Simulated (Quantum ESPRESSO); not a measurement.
# GaP (F-43m): functionals and potentials for phonons, part 4 of 6

Aim: how far do the phonons of GaP (F-43m) hang on the functional and the potentials?

Quantum ESPRESSO 7.5; DFT LDA, scalar-relativistic, plane waves, PseudoDojo norm-conserving pseudopotentials.

So far, gap on the k-mesh (eV): step 2 (a probe with smearing) 1.50; step 8 (relaxation, PBE, PseudoDojo NC) 1.56; step 12 (check by a frozen phonon, PBE, PseudoDojo NC) 1.49; step 13 (relaxation, PBE+D3(BJ), GBRV ultrasoft) 1.60; step 14 (self-consistent run for the response, PBE+D3(BJ), GBRV ultrasoft) 1.59.

**15. Hessian of the dispersion term, PBE+D3(BJ), GBRV ultrasoft**

Level of this step: DFT PBE+D3(BJ), scalar-relativistic, plane waves, GBRV ultrasoft pseudopotentials (Quantum ESPRESSO).

The dispersion term is no part of the electronic response, so its second derivatives are made apart and read by ph.x.

File d3hess.in:

```
&INPUT
  prefix = 'x'
  outdir = './tmp'
  step   = 0.001
/
```

Launch:

```
d3hess.x -in d3hess.in > d3hess.out
```

Output:

```text
[banner, memory and clock lines left out]
Program d3hess v.7.5

     ./tmp/x.save/

     IMPORTANT: XC functional enforced from input :
     Exchange-correlation= PBE
                           (   1   4   3   4   0   0   0)
     Any further DFT definition will be discarded
     Please, verify this is what you really want

     G-vector sticks info

     Differentiation step:           0.001000000000
     DFT-D3 version:    4
     DFT-D3 threebody: F
     Using a general (and memory consuming) algorithm for any q

 |G(force)| =   1.0810357841697506E-002  supercell gradient
 |G(force)| =   1.6707075481690057E-008  supercell gradient for atoms in the unit cell
 |G(force)| =   1.6707075481690057E-008  unit cell gradient

     Number of images for CN:    7   7   7

     Number of images for VdW:   16  16  16

     DFT-D3 dispersion forces in the unit cell:
     atom    1 type  1   force =    -0.00000001    0.00000001    0.00000001
     atom    2 type  2   force =     0.00000001   -0.00000001   -0.00000001

     Number of cells replicated along each semiaxis:   16  16  16

     Number of cells used for Hessian allocations:   16  16  16
     Number of cells in the supercell (Hessian):     35937
     Number of atoms in the supercell (Hessian):     71874
     Hessian allocation dimensions:   1293732

     Three body terms in DFT-D3 disabled for Hessian calculation
     Displacement step:    1   1  -1

 |G(force)| =   1.3334586271993656E-002  supercell gradient
 |G(force)| =   5.8529220502894140E-008  supercell gradient for atoms in the unit cell
 |G(force)| =   5.8529220502894140E-008  unit cell gradient
     Displacement step:    1   1   1

 |G(force)| =   1.3334448683378124E-002  supercell gradient
 |G(force)| =   6.9687407958115007E-008  supercell gradient for atoms in the unit cell
 |G(force)| =   6.9687407958115007E-008  unit cell gradient
 |H(unit cell)| =   1.1707877475909093E-007
     Displacement step:    1   2  -1

 |G(force)| =   1.3334448683378016E-002  supercell gradient
 |G(force)| =   6.9687407954182484E-008  supercell gradient for atoms in the unit cell
 |G(force)| =   6.9687407954182484E-008  unit cell gradient
     Displacement step:    1   2   1

 |G(force)| =   1.3334586271993668E-002  supercell gradient
 |G(force)| =   5.8529220506967865E-008  supercell gradient for atoms in the unit cell
 |G(force)| =   5.8529220506967865E-008  unit cell gradient
 |H(unit cell)| =   1.1707877475361800E-007
     Displacement step:    1   3  -1

 |G(force)| =   1.3334448683377865E-002  supercell gradient
 |G(force)| =   6.9687407957412049E-008  supercell gradient for atoms in the unit cell
 |G(force)| =   6.9687407957412049E-008  unit cell gradient
     Displacement step:    1   3   1

 |G(force)| =   1.3334586271993611E-002  supercell gradient
 |G(force)| =   5.8529220503478109E-008  supercell gradient for atoms in the unit cell
 |G(force)| =   5.8529220503478109E-008  unit cell gradient
 |H(unit cell)| =   1.1707877475930007E-007
     Displacement step:    2   1  -1

 |G(force)| =   1.0810019733259665E-002  supercell gradient
 |G(force)| =   4.3387446999865987E-008  supercell gradient for atoms in the unit cell
 |G(force)| =   4.3387446999865987E-008  unit cell gradient
     Displacement step:    2   1   1

 |G(force)| =   1.0810731681383474E-002  supercell gradient
 |G(force)| =   2.6211008663179296E-008  supercell gradient for atoms in the unit cell
 |G(force)| =   2.6211008663179296E-008  unit cell gradient
 |H(unit cell)| =   5.3340790869141857E-008
     Displacement step:    2   2  -1

 |G(force)| =   1.0810731681383648E-002  supercell gradient
 |G(force)| =   2.6211008669035265E-008  supercell gradient for atoms in the unit cell
 |G(force)| =   2.6211008669035265E-008  unit cell gradient
     Displacement step:    2   2   1

 |G(force)| =   1.0810019733259603E-002  supercell gradient
 |G(force)| =   4.3387447000306007E-008  supercell gradient for atoms in the unit cell
 |G(force)| =   4.3387447000306007E-008  unit cell gradient
 |H(unit cell)| =   5.3340790863623815E-008
     Displacement step:    2   3  -1

 |G(force)| =   1.0810731681383611E-002  supercell gradient
 |G(force)| =   2.6211008669111296E-008  supercell gradient for atoms in the unit cell
 |G(force)| =   2.6211008669111296E-008  unit cell gradient
     Displacement step:    2   3   1

 |G(force)| =   1.0810019733259636E-002  supercell gradient
 |G(force)| =   4.3387446998743020E-008  supercell gradient for atoms in the unit cell
 |G(force)| =   4.3387446998743020E-008  unit cell gradient
 |H(unit cell)| =   5.3340790863014692E-008

     Writing Hessian on file: ./tmp/x.hess
```

Elapsed: 2 s, on 1 thread of Arm Neoverse V1, shared host.

**16. Linear response at Γ, PBE+D3(BJ), GBRV ultrasoft**

It starts from a fresh copy of the ground state of step 14.

File ph.in:

```
phonons
&INPUTPH
  prefix = 'x'
  outdir = './tmp'
  fildyn = 'g.dyn'
  tr2_ph = 1.0d-18
  epsil  = .true.
/
0.000000000000 0.000000000000 0.000000000000
```

Launch:

```
OMP_NUM_THREADS=1 mpirun -n 4 ph.x -nk 4 -in ph.in > ph.out
```

Output:

```text
[banners, grids, parts of the stress and lines that vanish by symmetry left out]
[banner, memory and clock lines left out]
Program PHONON v.7.5

[...]
Exchange-correlation= PBE
                           (   1   4   3   4   0   0   0)
[...]
kinetic-energy cut-off    =      45.0000  Ry
     charge density cut-off    =     270.0000  Ry
     convergence threshold     =      1.0E-18
[...]
Exchange-correlation= PBE
                           (   1   4   3   4   0   0   0)
[...]
q = (   0.0000000   0.0000000   0.0000000 )
     25 Sym.Ops. (with q -> -q+G )
     G cutoff =  724.0641  (  20395 G-vectors)     FFT grid: ( 40, 40, 40)
     G cutoff =  482.7094  (  11017 G-vectors)  smooth grid: ( 32, 32, 32)
     number of k points=    72
[...]
Mode symmetry, T_d (-43m)  point group:
[...]
Dielectric constant
[...]
End of electric fields calculation
          Dielectric constant in cartesian axis
[...]
Ey  (        0.00000        2.15943       -0.00000 )
      Ez  (       -0.00000        0.00000        2.15943 )
           atom    2  P     Mean Z*:       -2.15904
      Ex  (       -2.15904        0.00000        0.00000 )
      Ey  (        0.00000       -2.15904        0.00000 )
      Ez  (        0.00000       -0.00000       -2.15904 )
          Effective charges Sum: Mean:        0.00039
[...]
Effective charges (d Force / dE) in cartesian axis with asr applied:
           atom    1  Ga    Mean Z*:        2.15923
[...]
atom    2  P     Mean Z*:       -2.15923
[...]
q = (    0.000000000   0.000000000   0.000000000 )
[...]
freq (    1) =       0.115324 [THz] =       3.846797 [cm-1]
     freq (    2) =       0.115324 [THz] =       3.846797 [cm-1]
     freq (    3) =       0.115324 [THz] =       3.846797 [cm-1]
     freq (    4) =      10.750570 [THz] =     358.600424 [cm-1]
     freq (    5) =      10.750570 [THz] =     358.600424 [cm-1]
     freq (    6) =      10.750570 [THz] =     358.600424 [cm-1]
[...]
Mode symmetry, T_d (-43m)  point group:
     freq (   1-   3) =          3.8  [cm-1]   --> T_2  G_15 P_4   I+R
     freq (   4-   6) =        358.6  [cm-1]   --> T_2  G_15 P_4   I+R
```

Run time: 3.4 min. Hardware: 4 MPI ranks.

This step gave:

```yaml
miss_of_the_charge_sum_rule: 3.90e-4 e
largest_acoustic_frequency_at_the_zone_centre_before_the_sum_rule: 3.85 cm⁻¹
highest_optical_zone_centre_mode_no_lo_to_term: 358.6 cm⁻¹
lowest_optical_zone_centre_mode: 358.6 cm⁻¹
mean_high_frequency_dielectric_constant: 10.43
largest_born_charge_in_size_third_of_the_trace: 2.159 e
```

Born charge (rows field, columns displacement), before the sum rule (e), principal values of the symmetric part by kind of site:

```tsv
atom	atoms with these values	low	middle	high	mean
Ga1	1	2.16	2.16	2.16	2.16
P2	1	-2.16	-2.16	-2.16	-2.16
```

In full for Ga1:

```
2.16 0.00 0.00
0.00 2.16 0.00
0.00 0.00 2.16
```

The acoustic modes at Γ come out as far as 3.9 cm⁻¹ from zero, where they should vanish, a small numerical error; the Born charges miss their sum rule by 3.9e-4 e, which is good.

**17. Modes with the sum rule, PBE+D3(BJ), GBRV ultrasoft**

File dynmat.in:

```
&INPUT
  fildyn = 'g.dyn'
  asr    = 'simple'
  fileig = 'dynmat.eig'
  lperm  = .true.
/
```

Launch:

```
dynmat.x -in dynmat.in > dynmat.out
```

Output:

```text
[banners, grids, parts of the stress and lines that vanish by symmetry left out]
[banner, memory and clock lines left out]
Program DYNMAT v.7.5

     Reading Dynamical Matrix from file g.dyn
     ...Force constants read
     ...epsilon and Z* read
     A direction for q was not specified:TO-LO splitting will be absent

     Polarizability (A^3 units)
     multiply by 0.241257 for Clausius-Mossotti correction
        30.298980   -0.000000   -0.000000
        -0.000000   30.298980    0.000000
[...]
IR activities are in (D/A)^2/amu units

# mode   [cm-1]    [THz]      IR
    1     -0.00   -0.0000    0.0000
    2     -0.00   -0.0000    0.0000
    3     -0.00   -0.0000    0.0000
    4    358.59   10.7502    5.0155
    5    358.59   10.7502    5.0155
    6    358.59   10.7502    5.0155

Electronic dielectric permittivity tensor (relative, adimensional)
[...]
... with zone-center polar mode contributions
[...]
0.000000   12.496304    0.000000
         0.000000    0.000000   12.496304
```

It took 0.45 s on 1 thread.

Read from the output:

```yaml
mean_static_dielectric_constant: 12.50
```

Unit eigenvectors of the mass-weighted matrix after the sum rule; no LO-TO term. Modes at Γ, with each element's share of the kinetic energy:

```tsv
mode	frequency (cm⁻¹)	symmetry	Ga %	P %
1	0.0	acoustic	69	31
2	0.0	acoustic	69	31
3	0.0	acoustic	69	31
4	358.6	T2	31	69
5	358.6	T2	31	69
6	358.6	T2	31	69
```

With PBE+D3(BJ) and GBRV ultrasoft the highest optical mode lies at 359 cm⁻¹, -1.8 % from the first level, in a cell 3.2 % larger.

**18. A frozen mode, PBE+D3(BJ), GBRV ultrasoft**

The atoms are moved along one mode, by 0.015 Å at most in any Cartesian component, and the restoring forces give its frequency without the response code: a check of the response kernel of this functional.

File frozen.in:

```
&CONTROL
  calculation = 'scf'
  prefix      = 'x'
  outdir      = './tmp'
  pseudo_dir  = './pseudo'
  tprnfor     = .true.
/
&SYSTEM
  ibrav           = 2
  celldm(1)       = 10.28931579
  nat             = 2
  ntyp            = 2
  ecutwfc         = 45.0
  ecutrho         = 270.0
  occupations     = 'fixed'
  nbnd            = 14
  vdw_corr        = 'grimme-d3'
  dftd3_version   = 4
  dftd3_threebody = .false.
/
&ELECTRONS
  conv_thr         = 1.0d-11
  mixing_beta      = 0.7
  electron_maxstep = 100
/
ATOMIC_SPECIES
 Ga     69.7230  Ga.upf
 P      30.9738  P.upf
ATOMIC_POSITIONS crystal
 Ga     0.001223819  -0.001223819   0.001223819
 P      0.247245114   0.252754886   0.247245114
K_POINTS automatic
 12 12 12 0 0 0
```

Launch:

```
OMP_NUM_THREADS=1 mpirun -n 4 pw.x -nk 4 -in frozen.in > frozen.out
```

Output:

```text
[banners, grids, parts of the stress and lines that vanish by symmetry left out]
[banner, memory and clock lines left out]
Program PWSCF v.7.5

[...]
kinetic-energy cutoff     =      45.0000  Ry
     charge density cutoff     =     270.0000  Ry
     scf convergence threshold =      1.0E-11
[...]
Exchange-correlation=  SLA  PW   PBX  PBC
                           (   1   4   3   4   0   0   0)
[...]
4 Sym. Ops. (no inversion) found
[...]
number of k points=   280
[...]
c_bands:  1 eigenvalues not converged
[...]
End of self-consistent calculation
[...]
highest occupied, lowest unoccupied level (ev):     7.8275    9.3503
!    total energy              =    -430.96871124 Ry
[...]
convergence has been achieved in  15 iterations
[...]
atom    1 type  1   force =     0.00854131    0.00000000    0.00000000
     atom    2 type  2   force =    -0.00854131    0.00000000    0.00000000
     Total force =     0.012079     Total SCF correction =     0.000000

     XML data file, charge density, pseudopotentials, collected wavefunctions
```

Wall time 33 s (4 MPI ranks).

Read from the output:

```yaml
gap_on_the_k_mesh: 1.523 eV
frequency_from_the_forces: 358.5 cm⁻¹
frequency_from_linear_response: 358.6 cm⁻¹
```

The forces give 358.5 cm⁻¹ against 358.6 cm⁻¹ from linear response after the sum rule.

**19. Relaxation, Wu-Cohen GGA, GBRV ultrasoft**

The potential files stay those of the level before; they were made for another functional, which input_dft overrides.

This step: DFT Wu-Cohen GGA, scalar-relativistic, plane waves, GBRV ultrasoft pseudopotentials (Quantum ESPRESSO 7.5).

File relax.in:

```
&CONTROL
  calculation   = 'vc-relax'
  prefix        = 'x'
  outdir        = './tmp'
  pseudo_dir    = './pseudo'
  tprnfor       = .true.
  tstress       = .true.
  forc_conv_thr = 2.0d-05
  etot_conv_thr = 1.0d-07
  nstep         = 40
/
&SYSTEM
  ibrav       = 2
  celldm(1)   = 10.18089484
  nat         = 2
  ntyp        = 2
  ecutwfc     = 54
  ecutrho     = 324.0
  input_dft   = 'wc'
  occupations = 'fixed'
  nbnd        = 14
/
&ELECTRONS
  conv_thr         = 1.0d-11
  mixing_beta      = 0.7
  electron_maxstep = 100
/
&IONS
/
&CELL
  press_conv_thr = 0.2
/
ATOMIC_SPECIES
 Ga     69.7230  Ga.upf
 P      30.9738  P.upf
ATOMIC_POSITIONS crystal
 Ga     0.000000000   0.000000000   0.000000000
 P      0.250000000   0.250000000   0.250000000
K_POINTS automatic
 10 10 10 0 0 0
```

Launch:

```
OMP_NUM_THREADS=1 mpirun -n 4 pw.x -nk 4 -in relax.in > relax.out
```

Output:

```text
[banners, grids, parts of the stress and lines that vanish by symmetry left out]
[banner, memory and clock lines left out]
Program PWSCF v.7.5

[...]
Exchange-correlation= WC
                           (   1   4  11   4   0   0   0)
[...]
kinetic-energy cutoff     =      54.0000  Ry
     charge density cutoff     =     324.0000  Ry
     scf convergence threshold =      1.0E-11
[...]
energy convergence thresh.=      1.0E-07
     force convergence thresh. =      2.0E-05
     press convergence thresh. =      2.0E-01
     Exchange-correlation= WC
                           (   1   4  11   4   0   0   0)
[...]
24 Sym. Ops. (no inversion) found
[...]
number of k points=    47
[...]
End of self-consistent calculation
[...]
highest occupied, lowest unoccupied level (ev):     8.1014    9.5019
!    total energy              =    -430.67592296 Ry
[...]
scf convergence threshold =      1.0E-13
[...]
press convergence thresh. =      2.0E-01
     Exchange-correlation= WC
                           (   1   4  11   4   0   0   0)
[...]
24 Sym. Ops. (no inversion) found
[...]
number of k points=    47
[...]
c_bands:  1 eigenvalues not converged
     c_bands:  1 eigenvalues not converged
     c_bands:  1 eigenvalues not converged
[...]
End of self-consistent calculation
[...]
highest occupied, lowest unoccupied level (ev):     7.6943    9.1467
!    total energy              =    -430.67667846 Ry
[...]
convergence has been achieved in  16 iterations
[...]
atom    1 type  1   force =    -0.00000000   -0.00000000    0.00000000
     atom    2 type  2   force =     0.00000000    0.00000000   -0.00000000
     Total force =     0.000000     Total SCF correction =     0.000000
[...]
total   stress  (Ry/bohr**3)                   (kbar)     P=        0.18
[...]
XML data file, charge density, pseudopotentials, collected wavefunctions
```

The job ended after 47 s (4 MPI ranks).

Relaxation path:

```tsv
step	energy less that of the first step (eV)	largest force (eV/Å)	pressure (GPa)	volume (Å³)
1	0.0000	0.0000	2.73	39.09
2	-0.0071	0.0000	1.42	39.64
3	-0.0099	0.0000	0.08	40.25
4	-0.0099	0.0000	0.00	40.28
5	-0.0099	0.0000	0.00	40.28
6	-0.0103	0.0000	0.02	40.28
```

```tsv
conventional cell, symmetrised	before	after	change
a (Å)	5.387	5.442	+1.0 %
b (Å)	5.387	5.442	+1.0 %
c (Å)	5.387	5.442	+1.0 %
volume (Å³/atom)	19.55	20.14	+3.0 %
```

The relaxed structure:

```
Ga P
1.0
    -2.72078    0.00000    2.72078
     0.00000    2.72078    2.72078
    -2.72078    2.72078    0.00000
Ga P
1 1
Direct
  0.00000 0.00000 0.00000
  0.25000 0.25000 0.25000
```

Read from the output:

| Quantity | Value |
| --- | --- |
| volume per atom | 20.14 Å³ |
| pressure | 0.018 GPa |
| gap on the k-mesh | 1.452 eV |

The volume changes by +3.0 % from the cell with which this run began.

**20. Self-consistent run for the response, Wu-Cohen GGA, GBRV ultrasoft**

File scf.in:

```
&CONTROL
  calculation = 'scf'
  prefix      = 'x'
  outdir      = './tmp'
  pseudo_dir  = './pseudo'
  tprnfor     = .true.
  tstress     = .true.
/
&SYSTEM
  ibrav       = 2
  celldm(1)   = 10.28306623
  nat         = 2
  ntyp        = 2
  ecutwfc     = 45.0
  ecutrho     = 270.0
  input_dft   = 'wc'
  occupations = 'fixed'
  nbnd        = 14
/
&ELECTRONS
  conv_thr         = 1.0d-12
  mixing_beta      = 0.7
  electron_maxstep = 100
/
ATOMIC_SPECIES
 Ga     69.7230  Ga.upf
 P      30.9738  P.upf
ATOMIC_POSITIONS crystal
 Ga     0.000000000   0.000000000   0.000000000
 P      0.250000000   0.250000000   0.250000000
K_POINTS automatic
 12 12 12 0 0 0
```

Launch:

```
OMP_NUM_THREADS=1 mpirun -n 4 pw.x -nk 4 -in scf.in > scf.out
```

Output:

```text
[banners, grids, parts of the stress and lines that vanish by symmetry left out]
[banner, memory and clock lines left out]
Program PWSCF v.7.5

[...]
Exchange-correlation= WC
                           (   1   4  11   4   0   0   0)
[...]
kinetic-energy cutoff     =      45.0000  Ry
     charge density cutoff     =     270.0000  Ry
     scf convergence threshold =      1.0E-12
[...]
Exchange-correlation= WC
                           (   1   4  11   4   0   0   0)
[...]
24 Sym. Ops. (no inversion) found
[...]
number of k points=    72
[...]
End of self-consistent calculation
[...]
highest occupied, lowest unoccupied level (ev):     7.6943    9.1336
!    total energy              =    -430.67559261 Ry
[...]
convergence has been achieved in  14 iterations
[...]
atom    1 type  1   force =    -0.00000000   -0.00000000   -0.00000000
     atom    2 type  2   force =     0.00000000    0.00000000    0.00000000
     Total force =     0.000000     Total SCF correction =     0.000000
[...]
total   stress  (Ry/bohr**3)                   (kbar)     P=       -4.01
[...]
XML data file, charge density, pseudopotentials, collected wavefunctions
```

The job ended after 9.8 s (4 MPI ranks).

This step gave:

```yaml
pressure: -0.4010 GPa
gap_on_the_k_mesh: 1.439 eV
```

**21. Linear response at Γ, Wu-Cohen GGA, GBRV ultrasoft**

It starts from a fresh copy of the ground state of step 20.

ph.in is that of step 16.

Launch:

```
OMP_NUM_THREADS=1 mpirun -n 4 ph.x -nk 4 -in ph.in > ph.out
```

Output:

```text
[banners, grids, parts of the stress and lines that vanish by symmetry left out]
[banner, memory and clock lines left out]
Program PHONON v.7.5

[...]
Exchange-correlation= WC
                           (   1   4  11   4   0   0   0)
[...]
kinetic-energy cut-off    =      45.0000  Ry
     charge density cut-off    =     270.0000  Ry
     convergence threshold     =      1.0E-18
[...]
Exchange-correlation= WC
                           (   1   4  11   4   0   0   0)
[...]
q = (   0.0000000   0.0000000   0.0000000 )
     25 Sym.Ops. (with q -> -q+G )
     G cutoff =  723.1848  (  20275 G-vectors)     FFT grid: ( 40, 40, 40)
     G cutoff =  482.1232  (  11017 G-vectors)  smooth grid: ( 32, 32, 32)
     number of k points=    72
[...]
Mode symmetry, T_d (-43m)  point group:
[...]
Dielectric constant
[...]
End of electric fields calculation
          Dielectric constant in cartesian axis
[...]
Ey  (       -0.00000        2.12693       -0.00000 )
      Ez  (        0.00000       -0.00000        2.12693 )
           atom    2  P     Mean Z*:       -2.12902
      Ex  (       -2.12902       -0.00000        0.00000 )
      Ey  (       -0.00000       -2.12902       -0.00000 )
      Ez  (       -0.00000       -0.00000       -2.12902 )
          Effective charges Sum: Mean:       -0.00209
[...]
Effective charges (d Force / dE) in cartesian axis with asr applied:
           atom    1  Ga    Mean Z*:        2.12797
[...]
atom    2  P     Mean Z*:       -2.12797
[...]
q = (    0.000000000   0.000000000   0.000000000 )
[...]
freq (    1) =       0.104292 [THz] =       3.478792 [cm-1]
     freq (    2) =       0.104292 [THz] =       3.478792 [cm-1]
     freq (    3) =       0.104292 [THz] =       3.478792 [cm-1]
     freq (    4) =      10.688828 [THz] =     356.540908 [cm-1]
     freq (    5) =      10.688828 [THz] =     356.540908 [cm-1]
     freq (    6) =      10.688828 [THz] =     356.540908 [cm-1]
[...]
Mode symmetry, T_d (-43m)  point group:
     freq (   1-   3) =          3.5  [cm-1]   --> T_2  G_15 P_4   I+R
     freq (   4-   6) =        356.5  [cm-1]   --> T_2  G_15 P_4   I+R
```

Run time: 3.4 min. Hardware: 4 MPI ranks.

This step gave:

```
miss of the charge sum rule                                       : 0.002090 e
largest acoustic frequency at the zone centre before the sum rule : 3.48 cm⁻¹
highest optical zone-centre mode (no LO-TO term)                  : 356.5 cm⁻¹
lowest optical zone-centre mode                                   : 356.5 cm⁻¹
mean high-frequency dielectric constant                           : 10.91
largest Born charge in size (third of the trace)                  : 2.129 e
```

Born charge (rows field, columns displacement), before the sum rule (e), principal values of the symmetric part by kind of site:

```tsv
atom	atoms with these values	low	middle	high	mean
Ga1	1	2.13	2.13	2.13	2.13
P2	1	-2.13	-2.13	-2.13	-2.13
```

In full for P2:

```
-2.13  0.00  0.00
 0.00 -2.13  0.00
 0.00  0.00 -2.13
```

The acoustic modes at Γ come out as far as 3.5 cm⁻¹ from zero, where they should vanish, a small numerical error; the Born charges miss their sum rule by 0.0021 e, which is good.

(Continued in part 5 of 6.)

[Host names and launcher messages were left out of these logs when they were recorded.]

[Logs are printed without paths, hosts, clocks, repeated set-up lines and the standing remarks that a program may print on its own settings, such as how far it seeks lower states.]

[Hosts, paths, dates, database ids (printed as entryN), source tags and the programs' standing remarks are cut or masked in the printed files.]
